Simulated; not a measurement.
Records of electronic-structure calculations.

**Lattice dynamics of NbC (Niobocarbide, Fm-3m)**

The structure is cubic, space group Fm-3m (No. 225). Conventional cell: a = 4.450 Å, b = 4.450 Å, c = 4.450 Å, α = 90.00°, β = 90.00°, γ = 90.00°. Nearest to Nb lie 6 C at 2.22 Å. C has 6 Nb at 2.22 Å nearest. Farther neighbours are not listed.

```xyz
2
Lattice="0.0000 2.2249 2.2249 2.2249 0.0000 2.2249 2.2249 2.2249 0.0000" Properties=species:S:1:pos:R:3 pbc="T T T"
Nb    0.0000    0.0000    0.0000
C     2.2249    2.2249    2.2249
```

```yaml
method: DFT PBEsol, scalar-relativistic, plane waves, PAW
program: unnamed code
settings_of_one_run: cutoff 420 eV, 16×16×16 k-mesh, 4×4×4 q-mesh, Methfessel-Paxton occupations, smearing width 0.15 eV
cost: 4 runs, 3.8 min in all on 4 threads of Arm Neoverse V2, shared host (the runs of this entry)
notes: With no gap, or one that is small against the smearing, the frequencies hang on the k mesh and the smearing, most of all near Kohn anomalies. The phonon runs are without spin polarisation, although the cell has an odd electron count. These are harmonic frequencies at zero temperature: anharmonic shifts, linewidths and thermal expansion are left out.
space_group_after_relaxation_within_0p01_a: Fm-3m
volume_per_atom: 11.0 Å³
electronic_character: no gap on this mesh
highest_optical_mode_at_the_zone_centre_no_lo_to_term: 545 cm⁻¹
lowest_optical_zone_centre_mode: 545 cm⁻¹
lowest_mode_on_the_q_mesh_acoustic_modes_at_gamma_apart: 108 cm⁻¹
highest_frequency_on_the_path_or_at_a_solved_wavevector: 653 cm⁻¹
zero_point_energy_per_atom: 71.9 meV
heat_capacity_at_300_k: 18.4 J/(mol atoms K)
vibrational_entropy_at_300_k: 17.6 J/(mol atoms K)
debye_temperature_second_moment: 810 K
imaginary_modes_on_the_4x4x4_q_mesh: none
```

The structure is a minimum as far as tested: no mode is imaginary at the 8 irreducible wavevectors of the 4×4×4 mesh, and the softest away from the acoustic zeros lies at 108 cm⁻¹. The optical modes at Γ form one degenerate level at 545 cm⁻¹.

[Logs are printed without paths, hosts, clocks, repeated set-up lines and the standing remarks that a program may print on its own settings, such as how far it seeks lower states.]

[Hosts, paths, dates, database ids (printed as entryN), source tags and the programs' standing remarks are cut or masked in the printed files.]
